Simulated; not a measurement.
# Polarisability and absorbance of two-dimensional GeI2 (model structure), part 2 of 2

Aim: how much light one layer of GeI2 (model structure) absorbs, and at which energies. The cell was made here by substitution or stacking, whether or not such a phase is known.

DFT, PBE, plane-wave PAW, default files, scalar-relativistic, independent-particle optical response without local fields.

So far. Step 3 (Ground state and bands): There is a gap, 2.09 eV on the path, so no carriers' term is needed. The cell is left with forces up to 0.02 eV/Å after its relaxation.

### 4. Spectrum

With the density converged, the vertical transitions are summed over the zone.

This step: DFT, PBE, plane-wave PAW, default files, scalar-relativistic, independent-particle optical response without local fields.

Contents of input.yaml:

```yaml
crystal:
  lattice:
    - [4.3055703597, -2.9e-09, 0.0]
    - [-2.1527851774, 3.7287333108, 0.0]
    - [0.0, 0.0, 18.47]
  atoms:
    - { symbol: I, position: [0.3333333333, 0.6666666667, 0.405954154] }
    - { symbol: I, position: [0.6666666667, 0.3333333333, 0.594045846] }
    - { symbol: Ge, position: [0.0, 0.0, 0.5] }
kpoints:
  mp_grid: { grid: [7, 7, 1] }
scf:
  occupations: { method: fixed }
hamiltonian:
  xc: pbe
  pseudopotentials: { kind: paw }
output:
  optics:
    e_range: [0, 15]
    de: 0.05
    sigma: 0.1
    nscf_kmesh: { grid: [15, 15, 1] }
    bands: { spectra_wanted_up_to: 15 }
```

On the command line:

```bash
> dft run input.yaml --threads 4 --pin off --max-ram 8192MiB --backend cpu --events-out ev --progress --plain --runs-dir out
```

Numbers of over 12 decimals in the logs are rounded to 6 here.

Output:

```text
[...]
Crystal: 3 atoms, lattice volume = 296.523 Å³
Basis set: ecut = 420 eV, 5767 PW (Γ)
Bands: 29, of which v1, the nominal top of the filled ones, is band 24 counted from 1 (23 counted from 0)
Symmetry: 12 space group operations
[...]
k-points: 8 of 49
[...]
SCF iter   1: F=—  HF=-19321.834899 eV  |F-HF|=—  |Δ(HF+E_count)|=         —  Δρ=6.81e-4  dr2=1.59e-3  ethr=1.77e-3  ⟨swp⟩=5.0  Hψ=873  notcnv=0  defer=16
[...]
SCF iter  10: F=-19321.835450 eV  HF=-19321.835450 eV  |F-HF|=1.82e-11  |Δ(HF+E_count)|=  1.27e-10  Δρ=2.13e-8  dr2=1.11e-12  ethr=1.00e-12  ⟨swp⟩=13.8  Hψ=1142  notcnv=0
SCF 1 converged in 10 iterations: F = -19321.835450 eV  dr2 = 1.11e-12
[...]
output.optics: what the bands over the 82 summed would add to eps1, eps2 and the energy-loss function is held between a lower and an upper bound (7 Lanczos steps). eps1, eps2 and their loss function (loss_summed_bands) are given on every row as the summed bands alone make them. Along an axis, on a row where the two bounds hold the loss function to about 1 % of the greater of itself and 0.5 % of |1/eps|, its cell (loss_completed) is given, with the completed eps1 and eps2 that it is formed of (a cell that is left empty reads nan in the table and null in the record). The two bounds hold it so along every axis on all 301 rows up to 15.000 eV. [rest of the remark cut]
SCF converged after 10 iterations
Free energy (F): -19321.835450 eV
[...]
Internal energy: -19321.835450 eV  (E = F + TS)
E sigma→0 (E₀):  -19321.835450 eV
Fermi energy:    -1.863688 eV
[...]
--- Band table (eV; the first three rows and the last of 8) ---
  k-point 0: bands = [... 20 lower, -2.8728, -2.6354, -2.6354, -2.3976, 0.2524, 0.9067, 0.9067, 3.4930, ... 1 higher]
  k-point 1: bands = [... 20 lower, -3.2378, -3.1089, -2.5546, -1.8797, 0.6564, 1.1419, 1.1909, 3.7949, ... 1 higher]
  k-point 2: bands = [... 20 lower, -3.7111, -3.0402, -2.6486, -2.1758, 0.9772, 1.5466, 1.9188, 3.9005, ... 1 higher]
  k-point 7: bands = [... 20 lower, -4.4438, -3.2382, -2.9567, -2.0454, 1.5842, 2.0090, 2.1452, 5.0375, ... 1 higher]
```

The job ended after 27 s (4 threads of Intel Xeon Platinum 8375C at 2.90GHz (Ice Lake), shared host; peak memory 1.4 GiB; 97 s of CPU time).

Numbers from this step:

- static polarisability along x: 4.355 Å
- onset (0.5 % absorbance, or the direct gap if higher): 2.535 eV
- strongest absorbance peak: 3.884 eV
- peak absorbance: 22.74 %
- least direct gap on the mesh: 2.535 eV
- bands summed: 82
- spectra valid up to: 20.20 eV
- program's estimate of the k-sum error in Im epsilon: 0.08 %
- electrons in the f-sum: 22.47

The absorbance of the free sheet, E ∥ x or y has structure finer than the step of the table below, so its rows give means over 0.5 eV, whole bins alone (the curve runs from 0 to 15 eV). Peaks (eV: height): 3.90: 22.7, 5.05: 14.6, 6.15: 5.99, 7.65: 15.5.

Absorbance of the free sheet, E ∥ x or y against photon energy; means over each step:

| photon energy (eV) | absorbance of the free sheet, E ∥ x or y (%) |
| --- | --- |
| 2.0 | 0 |
| 2.5 | 1.80 |
| 3.0 | 13.4 |
| 3.5 | 19.7 |
| 4.0 | 19.6 |
| 4.5 | 14.3 |
| 5.0 | 11.8 |
| 5.5 | 2.26 |
| 6.0 | 3.00 |
| 6.5 | 3.44 |
| 7.0 | 3.68 |
| 7.5 | 10.0 |
| 8.0 | 12.8 |
| 8.5 | 9.24 |
| 9.0 | 7.58 |
| 9.5 | 8.08 |
| 10.0 | 8.85 |
| 10.5 | 7.03 |
| 11.0 | 6.90 |
| 11.5 | 5.04 |
| 12.0 | 4.19 |
| 12.5 | 4.01 |
| 13.0 | 3.80 |
| 13.5 | 3.32 |
| 14.0 | 2.98 |
| 14.5 | 3.19 |

Table of Im polarisability per area, E ∥ x or y by photon energy; read off at these points:

| photon energy (eV) | Im polarisability per area, E ∥ x or y (Å) |
| --- | --- |
| 2.00 | 0 |
| 2.50 | 0.940 |
| 3.00 | 9.53 |
| 3.50 | 11.0 |
| 3.85 | 12.1 |
| 4.00 | 10.1 |
| 4.50 | 6.28 |
| 5.00 | 5.11 |
| 5.50 | 0.305 |
| 6.00 | 0.581 |
| 6.50 | 0.742 |
| 7.00 | 0.886 |
| 7.50 | 2.38 |
| 7.65 | 3.79 |
| 8.00 | 3.02 |
| 8.50 | 1.71 |
| 9.00 | 1.37 |
| 9.50 | 1.47 |
| 10.00 | 1.52 |
| 10.50 | 1.04 |
| 11.00 | 0.989 |
| 11.50 | 0.697 |
| 12.00 | 0.586 |
| 12.50 | 0.530 |
| 13.00 | 0.515 |
| 13.50 | 0.398 |
| 14.00 | 0.321 |
| 14.50 | 0.360 |
| 15.00 | 0.521 |

Re polarisability per area, E ∥ x or y against photon energy:

photon energy (eV), Re polarisability per area, E ∥ x or y (Å) and a bar from the least value:
```
      0.0        4.4 #################
      0.5        4.4 #################
      1.0        4.7 ##################
      1.5        5.2 ###################
      2.0        6.2 #####################
      2.5        9.7 ############################
      3.0       10.5 ##############################
      3.5        4.7 ##################
      4.0       -3.5 #
      4.5       -3.9 
      5.0       -2.7 ##
      5.5       -3.2 #
      6.0       -0.4 #######
      6.5       -0.4 #######
      7.0        0.2 ########
      7.5        2.0 ############
      8.0       -0.3 #######
      8.5       -1.2 #####
      9.0       -0.9 ######
      9.5       -0.8 ######
     10.0       -0.8 ######
     10.5       -1.1 ######
     11.0       -1.1 ######
     11.5       -1.2 ######
     12.0       -0.9 ######
     12.5       -0.9 ######
     13.0       -0.8 ######
     13.5       -0.7 #######
     14.0       -0.6 #######
     14.5       -0.6 #######
     15.0       -0.5 #######
```

### 5. Static response with local fields

Perturbation theory gives the static response with local fields and the functional's kernel, and it needs no empty bands.

This step: DFT, PBE, plane-wave PAW, default files, scalar-relativistic, static field response by perturbation theory with local fields.

input.yaml, the sections that differ from step 4:

```yaml
crystal:
  lattice:
    - [4.3055703597, -2.9e-09, 0.0]
    - [-2.1527851774, 3.7287333108, 0.0]
    - [0.0, 0.0, 18.47]
  atoms:
    - { symbol: I, position: [0.3333333333, 0.6666666667, 0.405954154] }
    - { symbol: I, position: [0.6666666667, 0.3333333333, 0.594045846] }
    - { symbol: Ge, position: [0.0, 0.0, 0.5] }
  periodic: [true, true, false]
dielectric: {}
# kpoints, scf, hamiltonian: as in step 4
# output: removed
```

Output:

```text
[...]
Warning: crystal.symmetry: narrowed to the stabiliser of the run's FFT grids — unitary ops 12 → 6. A dielectric: run reduces its k-points by its symmetry operations and, unless it solves one direction alone, fills in the field directions that it does not solve by them, which is exact only for operations that map its FFT grids onto themselves: under any other, a row that it fills in would bear another direction's share of the grids' error, or an atom's Born charges a like atom's. Excluded: 6 operations. The run can therefore solve more perturbations, solve them on more k-points, or both, and cost more. [rest of the remark cut]
[...]
Crystal: 3 atoms, lattice volume = 493.640 Å³
Basis set: ecut = 420 eV, 9601 PW (Γ), exchange–correlation on 60×60×432 points (8 copies of the dense FFT grid, shifted against one another)
Bands: 29, of which v1, the nominal top of the filled ones, is band 24 counted from 1 (23 counted from 0)
Symmetry: 12 space group operations
k-points: 16 of 49 (irreducible under 2 space group operations, time reversal used)
[...]
SCF iter   1: F=—  HF=-19321.837233 eV  |F-HF|=—  |Δ(HF+E_count)|=         —  Δρ=5.04e-4  dr2=1.96e-3  ethr=1.77e-3  ⟨swp⟩=6.2  Hψ=2154  notcnv=0  defer=39
[...]
SCF iter   9: F=-19321.835406 eV  HF=-19321.835406 eV  |F-HF|=1.20e-9  |Δ(HF+E_count)|=   5.92e-9  Δρ=7.00e-8  dr2=1.88e-11  ethr=1.00e-12  ⟨swp⟩=21.0  Hψ=2633  notcnv=0
SCF 1 converged in 9 iterations: F = -19321.835406 eV  dr2 = 1.88e-11
[...]
DFPT response loops at Γ: preconditioner auto → none (the input reference at scf.mixing.eps_inf says where Resta's filter doesn't serve); β = 0.50; Broyden in place of MSR1
── the response to a field inside a basis, on 8×8×1 k-points: an SCF that follows is theirs, and a resumed run solves both again ──
Bands: 25, of which v1, the nominal top of the filled ones, is band 24 counted from 1 (23 counted from 0)
k-points: 20 of 64 (irreducible under 2 space group operations, time reversal used)
[...]
Eigensolver: Dense (20 Hₖ)
SCF iter   1: F=—  HF=-19321.822938 eV  |F-HF|=—  |Δ(HF+E_count)|=         —  Δρ=3.47e-5  dr2=3.65e-6  ethr=1.00e-1
[...]
SCF iter   4: F=-19321.822942 eV  HF=-19321.822942 eV  |F-HF|=6.01e-9  |Δ(HF+E_count)|=   9.76e-8  Δρ=1.34e-6  dr2=1.75e-8  ethr=5.00e-10
SCF 1 converged in 4 iterations: F = -19321.822942 eV  dr2 = 1.75e-8
[...]
SCF converged after 9 iterations
Free energy (F): -19321.835406 eV
[...]
Internal energy: -19321.835406 eV  (E = F + TS)
E sigma→0 (E₀):  -19321.835406 eV
Fermi energy:    -6.001106 eV
[...]
--- Band table (eV; the first three rows and the last of 16) ---
  k-point 0: bands = [... 20 lower, -7.0103, -6.7728, -6.7728, -6.5351, -3.8851, -3.2307, -3.2307, -0.6046, ... 1 higher]
  k-point 1: bands = [... 20 lower, -7.3752, -7.2463, -6.6920, -6.0171, -3.4810, -2.9956, -2.9465, -0.3278, ... 1 higher]
  k-point 2: bands = [... 20 lower, -7.8485, -7.1776, -6.7860, -6.3132, -3.1602, -2.5908, -2.2187, -0.2404, ... 1 higher]
  k-point 15: bands = [... 20 lower, -8.0803, -7.3331, -6.9749, -6.2396, -2.7747, -2.4773, -2.0847, -0.0496, ... 1 higher]
--- Dielectric response (ions clamped): 3 representative field directions + reference, inside a basis on a mesh of 64 k-points (Σ response iterations 18) ---
  ε∞ (high-frequency dielectric tensor):
        2.619292    -0.000000     0.000000
       -0.000000     2.619292    -0.000000
        0.000000    -0.000000     1.182083
  α∞ (the layer's polarisability for a field applied outside it; Å, Gaussian; ε∞ is over the cell's 30.748 Å):
        3.962175    -0.000000     0.000000
       -0.000000     3.962175    -0.000000
        0.000000    -0.000000     0.445531
  Born effective charges Z* (e; rows j = field, columns β = displacement):
    site 0:
        -2.27558    0.00000   -0.00000
         0.00000   -2.27558    0.00000
        -0.00000    0.00000   -0.15580
    site 1:
        -2.27558    0.00000   -0.00000
         0.00000   -2.27558    0.00000
        -0.00000    0.00000   -0.15580
    site 2:
         4.55115   -0.00000    0.00000
        -0.00000    4.55115   -0.00000
         0.00000   -0.00000    0.31159
  Z* charge neutrality: 5.909e-3 e pre-enforcement
  solved inside a basis spanned on kpoints, on 8×8×1 k-points, its susceptibility summed on 12×12×1: ε∞ is read to err by 7.5e-3, Z* by 2.6e-2 e (field_mesh: kpoints solves on kpoints); Z* is corrected for what the basis lacks
```

Run time: 58 s. Hardware: 4 threads; peak memory 1.8 GiB; 3.5 min of CPU time.

Read-outs, printed or worked out from the files:

| Property | Result |
| --- | --- |
| static polarisability along x | 3.962 Å |

Polarisability per area with local fields (Å):

```
3.96 0.00 0.00
0.00 3.96 0.00
0.00 0.00 0.45
```

Diagonal elements. Born, by row:

| atom | Z*xx (e) | Z*yy (e) | Z*zz (e) |
| --- | --- | --- | --- |
| I1 | -2.276 | -2.276 | -0.156 |
| I2 | -2.276 | -2.276 | -0.156 |
| Ge3 | 4.551 | 4.551 | 0.312 |

The principal values of the polarisability per area with local fields are 0.45, 3.96 and 3.96 Å.

### 6. What came out

```
gap on the path                                                   : 2.09 eV
least direct gap on the path                                      : 2.54 eV
static polarisability along x                                     : 4.36 Å
onset (0.5 % absorbance, or the direct gap if higher)             : 2.53 eV
strongest absorbance peak                                         : 3.88 eV
peak absorbance                                                   : 22.7 %
static polarisability along x (static response with local fields) : 3.96 Å
```

In words: At this level (PBE, independent particles) the GeI2 sheet has a static in-plane polarisability of 4.36 Å (3.96 Å with local fields) and absorbs 0.0 % of green light at normal incidence. The gap is indirect (2.09 eV), so absorption without phonons can begin only at the direct gap of 2.54 eV. Lines 0.1 eV wide carry a tail of absorption under the direct gap, past the threshold already at 2.44 eV. In the base run the highest peak of the absorbance is 22.7 % of normally incident light, at 3.88 eV (E ∥ x, up to 15 eV). With local fields and the functional's kernel the static response is 3.96 against 4.36 for independent particles (-9 %). In the base spectrum excitons and phonon-assisted transitions are missing, and so are local fields; PBE gaps are as a rule too small, which pulls the onset down and the polarisability up. In the base run ε includes the program's bounded estimate of what the bands above those summed add. Spin-orbit coupling is left out although heavy atoms are present. In the base run the cell is 18.5 Å high, and the in-plane polarisability is (ε − 1) times that height over 4π; a run in another cell uses its own height.

[Logs are printed without paths, hosts, clocks, repeated set-up lines and the standing remarks that a program may print on its own settings, such as how far it seeks lower states.]

[Hosts, paths, dates, database ids (printed as entryN), source tags and the programs' standing remarks are cut or masked in the printed files.]
